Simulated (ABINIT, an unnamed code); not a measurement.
# RbCl (Pm-3m): one start, several treatments of the self-energy, part 2 of 2

Aim: compare treatments of exchange, screening and correlation for the gap of RbCl (Pm-3m).

ABINIT 10.8.3.22 (patched build); LDA and many-body steps on it, plane waves. Known limits of the many-body steps: not at the basis limit; no spin-orbit coupling; coarse k mesh.

So far. Step 5 (G0W0, Hybertsen-Louie plasmon pole): Against G0W0 in ABINIT (2×2×2 mesh, 48 bands, screening to 114.3 eV, Godby-Needs plasmon pole), the gap moves by +0.227 eV. Step 6 (G0W0, von der Linden-Horsch plasmon pole): Against G0W0 in ABINIT (2×2×2 mesh, 48 bands, screening to 114.3 eV, Godby-Needs plasmon pole), the gap moves by +0.156 eV.

**7. One-shot COHSEX**

This step: one-shot COHSEX on LDA, plane waves, norm-conserving pseudopotentials.

Input file run.abi:

```
acell 3*1.0 Angstrom
rprim 
  3.935970510000 0.000000000000 0.000000000000
  0.000000000000 3.935970510000 0.000000000000
  0.000000000000 0.000000000000 3.935970510000
ntypat 2
znucl 37 17
natom 2
typat 1 2
xred 
  0.000000000000 0.000000000000 0.000000000000
  0.500000000000 0.500000000000 0.500000000000
pp_dirpath "pseudos"
pseudos "Rb.upf, Cl.upf"
ecut 24
ngkpt 2 2 2
nshiftk 1
shiftk 0 0 0
kptopt 1
chksymbreak 0
istwfk *1
occopt 1
irdwfk 1
optdriver 4
nband 48
gwcalctyp 7
ecutsigx 24
symsigma 1
nkptgw 2
kptgw 
  0.5000000000 0.5000000000 0.0000000000
  0.0000000000 0.0000000000 0.0000000000
bdgw 
  6 10
  6 11
ecuteps 4.2
irdscr 1
indata_prefix "in"
outdata_prefix "out"
tmpdata_prefix "tmp"
```

The run is started by

```console
abinit run.abi > log
```

Numbers of over 12 decimals in the logs are rounded to 6 here.

What it wrote:

```text
.Version 10.8.3.22 of ABINIT. v10.8.2 released Aug 2026.

 Symmetries : space group Pm -3 m (#221); Bravais cP (primitive cubic)
[... echo of the input left out ...]
== DATASET  1 ==================================================================
-   mpi_nproc: 1, omp_nthreads: -1 (-1 if OMP is not activated)

--- !DatasetInfo
iteration_state: {dtset: 1, }
dimensions: {natom: 2, nkpt: 4, mband: 48, nsppol: 1, nspinor: 1, nspden: 1, mpw: 2360, }
cutoff_energies: {ecut:  24.0, pawecutdg:  -1.0, }
[...]
Band     E0 <VxcDFT>   SigX SigC(E0)      Z dSigC/dE  Sig(E)    E-E0       E
[...]
10   5.467  -8.181  -3.334  -4.047   1.000   0.000  -7.382   0.800   6.267
       11   5.467  -8.181  -3.334  -4.047   1.000   0.000  -7.382   0.800   6.267

== END DATASET(S) ==============================================================
================================================================================

 -outvars: echo values of variables after computation  --------
           etotal      0.0000000000E+00
            nband          48
             nkpt           4
          spgroup         221
 [... the other variables as echoed above ...]

 Calculation completed.
```

This step gave:

```yaml
quasiparticle_gap_on_the_points_computed: 8.704 eV
starting_gap_on_the_mesh: 4.523 eV
k_of_the_valence_top: 0.5, 0.5, 0
k_of_the_conduction_bottom: 0, 0, 0
least_direct_quasiparticle_gap_on_the_computed_points: 8.782 eV
```

Against G0W0 in ABINIT (2×2×2 mesh, 48 bands, screening to 114.3 eV, Godby-Needs plasmon pole), the gap moves by +1.429 eV.

**8. One-shot Hartree-Fock**

This step: one-shot Hartree-Fock on LDA, plane waves, norm-conserving pseudopotentials.

Edit run.abi of step 7 so:

```diff
@@ -24,4 +24,4 @@
 optdriver 4
-nband 48
-gwcalctyp 7
+nband 12
+gwcalctyp 5
 ecutsigx 24
@@ -35,4 +35,4 @@
   6 11
-ecuteps 4.2
-irdscr 1
+ixc_sigma 40
+fftgw 31
 indata_prefix "in"
```

The run is started by

```console
abinit run.abi > log
```

What it wrote:

```text
.Version 10.8.3.22 of ABINIT. v10.8.2 released Aug 2026.

 Symmetries : space group Pm -3 m (#221); Bravais cP (primitive cubic)
[... echo of the input left out ...]
== DATASET  1 ==================================================================
-   mpi_nproc: 1, omp_nthreads: -1 (-1 if OMP is not activated)

--- !DatasetInfo
iteration_state: {dtset: 1, }
dimensions: {natom: 2, nkpt: 4, mband: 12, nsppol: 1, nspinor: 1, nspden: 1, mpw: 2360, }
cutoff_energies: {ecut:  24.0, pawecutdg:  -1.0, }
[...]
Band     E0 <VxcDFT>   SigX SigC(E0)      Z dSigC/dE  Sig(E)    E-E0       E
[...]
10   5.467  -8.181  -3.334   0.000   1.000   0.000  -3.334   4.847  10.314
       11   5.467  -8.181  -3.334   0.000   1.000   0.000  -3.334   4.847  10.314

== END DATASET(S) ==============================================================
================================================================================

 -outvars: echo values of variables after computation  --------
           etotal      0.0000000000E+00
            nband          12
             nkpt           4
          spgroup         221
 [... the other variables as echoed above ...]

 Calculation completed.
```

This step gave:

- quasiparticle gap on the points computed: 13.74 eV
- starting gap on the mesh: 4.523 eV
- k of the valence top: 0.5, 0.5, 0
- k of the conduction bottom: 0, 0, 0
- least direct quasiparticle gap on the computed points: 13.81 eV

Against G0W0 in ABINIT (2×2×2 mesh, 48 bands, screening to 114.3 eV, Godby-Needs plasmon pole), the gap moves by +6.469 eV.

**9. Screening, 2×2×2 mesh, 48 bands, screening to 114.3 eV**

This step: RPA screening on LDA, plane waves, norm-conserving pseudopotentials.

Edit run.abi of step 8 so:

```diff
@@ -23,16 +23,14 @@
 irdwfk 1
-optdriver 4
-nband 12
-gwcalctyp 5
-ecutsigx 24
-symsigma 1
-nkptgw 2
-kptgw 
-  0.5000000000 0.5000000000 0.0000000000
-  0.0000000000 0.0000000000 0.0000000000
-bdgw 
-  6 10
-  6 11
-ixc_sigma 40
-fftgw 31
+optdriver 3
+nband 48
+ecuteps 4.2
+inclvkb 2
+awtr 1
+symchi 1
+gwcalctyp 2
+nfreqre 16
+freqremax 40 eV
+nfreqim 8
+spmeth 1
+nomegasf 120
 indata_prefix "in"
```

The run is started by

```console
abinit run.abi > log
```

What it wrote:

```text
.Version 10.8.3.22 of ABINIT. v10.8.2 released Aug 2026.

 Symmetries : space group Pm -3 m (#221); Bravais cP (primitive cubic)
[... echo of the input left out ...]
== DATASET  1 ==================================================================
-   mpi_nproc: 1, omp_nthreads: -1 (-1 if OMP is not activated)

--- !DatasetInfo
iteration_state: {dtset: 1, }
dimensions: {natom: 2, nkpt: 4, mband: 48, nsppol: 1, nspinor: 1, nspden: 1, mpw: 2360, }
cutoff_energies: {ecut:  24.0, pawecutdg:  -1.0, }
electrons: {nelect:   1.60000000E+01, charge:   0.00000000E+00, occopt:   1.00000000E+00, tsmear:   1.00000000E-02, }

 SCREENING: Calculation of the susceptibility and dielectric matrices

 Based on a program developped by R.W. Godby, V. Olevano, G. Onida, and L. Reining.
 Incorporated in ABINIT by V. Olevano, G.-M. Rignanese, and M. Torrent.
.Using double precision arithmetic ; gwpc =  8

[... cell and pseudopotentials left out ...]
--------------------------------------------------------------------------------

 ==== K-mesh for the wavefunctions ====
 Number of points in the irreducible wedge :     4
[... list of points left out ...]
 Together with 48 symmetry operations and time-reversal symmetry
 yields     8 points in the full Brillouin Zone.

 ==== Q-mesh for the screening function ====
 Number of points in the irreducible wedge :     4
[... list of points left out ...]
 Together with 48 symmetry operations and time-reversal symmetry
 yields     8 points in the full Brillouin Zone.

 setmesh: FFT mesh size selected  =    24x   24x   24
          total number of points  =        13824

 vcoul_init : cutoff-mode = AUXILIARY_FUNCTION
 q-points for optical limit:   1
     1)      0.000010    0.000020    0.000030

- screening: taking advantage of time-reversal symmetry
- Maximum band index for partially occupied states nbvw = 8
- Remaining bands to be divided among processors   nbcw = 40
- Number of bands treated by each node ~40

 Number of electrons calculated from density =   16.0000; Expected =   16.0000
 average of density, n =  0.038884
 r_s =    1.8311
 omega_plasma =   19.0213 [eV]

 calculating chi0 at frequencies [eV] :
  1    0.000000E+00    0.000000E+00
  2    2.666667E+00    0.000000E+00
  3    5.333333E+00    0.000000E+00
[...]
23    0.000000E+00    4.844387E+01
 24    0.000000E+00    6.820949E+01

--------------------------------------------------------------------------------
  q-point number  1        q = ( 0.000000, 0.000000, 0.000000) [r.l.u.]
--------------------------------------------------------------------------------
[... chi0 elements left out ...]
  [... further frequencies ...]

 No. of calculated frequencies >  15, stop printing
 For q-point:  0.000010 0.000020 0.000030
  dielectric constant =   3.0936
  dielectric constant without local fields =   3.5843

  Average fulfillment of the sum rule on Im[epsilon] for q-point    1 :     59.97  [%]
[... wings left out ...]
  q-point number  2        q = ( 0.500000, 0.000000, 0.000000) [r.l.u.]
--------------------------------------------------------------------------------
[... chi0 elements left out ...]
  [... further frequencies ...]

 No. of calculated frequencies >  15, stop printing
  Average fulfillment of the sum rule on Im[epsilon] for q-point    2 :     71.74  [%]

 [... 2 further q-points ...]
```

Numbers from this step:

```yaml
eps_infinity_with_local_fields_on_this_mesh_along_the_program_s_q_direction: 3.094
the_same_without_local_fields: 3.584
plasma_frequency: 19.02 eV
plane_waves_in_the_screening_matrix: 171
```

**10. G0W0, contour deformation**

This step: G0W0 on LDA, plane waves, norm-conserving pseudopotentials.

Edit run.abi of step 9 so:

```diff
@@ -23,14 +23,16 @@
 irdwfk 1
-optdriver 3
+optdriver 4
 nband 48
+gwcalctyp 2
+ecutsigx 24
+symsigma 1
+nkptgw 2
+kptgw 
+  0.5000000000 0.5000000000 0.0000000000
+  0.0000000000 0.0000000000 0.0000000000
+bdgw 
+  6 10
+  6 11
 ecuteps 4.2
-inclvkb 2
-awtr 1
-symchi 1
-gwcalctyp 2
-nfreqre 16
-freqremax 40 eV
-nfreqim 8
-spmeth 1
-nomegasf 120
+irdscr 1
 indata_prefix "in"
```

The run is started by

```console
abinit run.abi > log
```

What it wrote:

```text
.Version 10.8.3.22 of ABINIT. v10.8.2 released Aug 2026.

 Symmetries : space group Pm -3 m (#221); Bravais cP (primitive cubic)
[... echo of the input left out ...]
== DATASET  1 ==================================================================
-   mpi_nproc: 1, omp_nthreads: -1 (-1 if OMP is not activated)

--- !DatasetInfo
iteration_state: {dtset: 1, }
dimensions: {natom: 2, nkpt: 4, mband: 48, nsppol: 1, nspinor: 1, nspden: 1, mpw: 2360, }
cutoff_energies: {ecut:  24.0, pawecutdg:  -1.0, }
[...]
Band     E0 <VxcDFT>   SigX SigC(E0)      Z dSigC/dE  Sig(E)    E-E0       E
[...]
11   5.467  -8.181  -3.334  -2.938   0.832  -0.201  -6.592   1.589   7.056
       11   0.000   0.000   0.000   0.000   0.000   0.000   0.000   0.000   0.000

== END DATASET(S) ==============================================================
================================================================================

 -outvars: echo values of variables after computation  --------
           etotal      0.0000000000E+00
            nband          48
             nkpt           4
          spgroup         221
 [... the other variables as echoed above ...]

 Calculation completed.
```

This step gave:

```yaml
g0w0_gap_on_the_points_computed: 7.181 eV
starting_gap_on_the_mesh: 4.523 eV
k_of_the_valence_top: 0.5, 0.5, 0
k_of_the_conduction_bottom: 0, 0, 0
least_direct_g0w0_gap_on_the_computed_points: 7.274 eV
```

Against G0W0 in ABINIT (2×2×2 mesh, 48 bands, screening to 114.3 eV, Godby-Needs plasmon pole), the gap moves by −0.094 eV.

**11. Side by side**

```
                                     run   mesh  bands  screening cutoff (eV)  DFT gap (eV)  gap on the mesh (eV)  direct (eV)  ε∞ used
          G0W0, Godby-Needs plasmon pole  2×2×2     48                  114.3         4.523                 7.275        7.369     3.09
      G0W0, Hybertsen-Louie plasmon pole  2×2×2     48                  114.3         4.523                 7.502        7.591     3.09
G0W0, von der Linden-Horsch plasmon pole  2×2×2     48                  114.3         4.523                 7.431        7.527     3.09
                         one-shot COHSEX  2×2×2     48                  114.3         4.523                 8.704        8.782     3.09
                   one-shot Hartree-Fock  2×2×2      -                      -         4.523                13.744       13.812        -
               G0W0, contour deformation  2×2×2     48                  114.3         4.523                 7.181        7.274     3.09
```

**12. Outcome**

- G0W0, Godby-Needs plasmon pole: 7.275 eV
- G0W0, Hybertsen-Louie plasmon pole: 7.502 eV
- G0W0, von der Linden-Horsch plasmon pole: 7.431 eV
- one-shot COHSEX: 8.704 eV
- one-shot Hartree-Fock: 13.744 eV
- G0W0, contour deformation: 7.181 eV
- known limits: not at the basis limit; no spin-orbit coupling; coarse k mesh

What this shows: G0W0, Hybertsen-Louie plasmon pole: +0.227 eV against G0W0, Godby-Needs plasmon pole. G0W0, von der Linden-Horsch plasmon pole: +0.156 eV against G0W0, Godby-Needs plasmon pole. One-shot COHSEX: +1.429 eV against G0W0, Godby-Needs plasmon pole. One-shot Hartree-Fock: +6.469 eV against G0W0, Godby-Needs plasmon pole. G0W0, contour deformation: −0.094 eV against G0W0, Godby-Needs plasmon pole. Bare exchange alone opens the gap to 13.74 eV; against G0W0, correlation takes back 6.47 eV. Static COHSEX lies above G0W0: it lacks the factor Z and overstates the Coulomb hole of the filled states. Bands and cutoff are finite, so the gap is not at the basis limit. The miss can reach some tenths of an eV and take either sign; the mesh is an error of its own. In the G0W0 runs levels were corrected at 2 k points alone, so a gap called «on the mesh» is the least over those, and an edge elsewhere would be missed. The 2×2×2 mesh is coarse for this cell, which bears on the long-range parts of exchange and screening. The many-body steps are scalar-relativistic: spin-orbit coupling is not in them.

[Paths, hosts, dates, memory and timing lines, banners, echoed tables and standing remarks are left out of the program output.]

[Logs are printed without paths, hosts, clocks, repeated set-up lines and the standing remarks that a program may print on its own settings, such as how far it seeks lower states.]

[Runs of the session that timed out or met a known fault of the program may be left out.]

[Hosts, paths, dates, database ids (printed as entryN), source tags and the programs' standing remarks are cut or masked in the printed files.]

[G0W0 gaps are taken among the corrected bands and points alone; a level outside them can change the order at an edge.]

[Where the unnamed code stands beside ABINIT at settings called matched, ABINIT's density can come from a denser mesh and the files from another edition; pairs whose starting gaps differed by over 0.03 eV were left out, so agreement reads better than it is.]
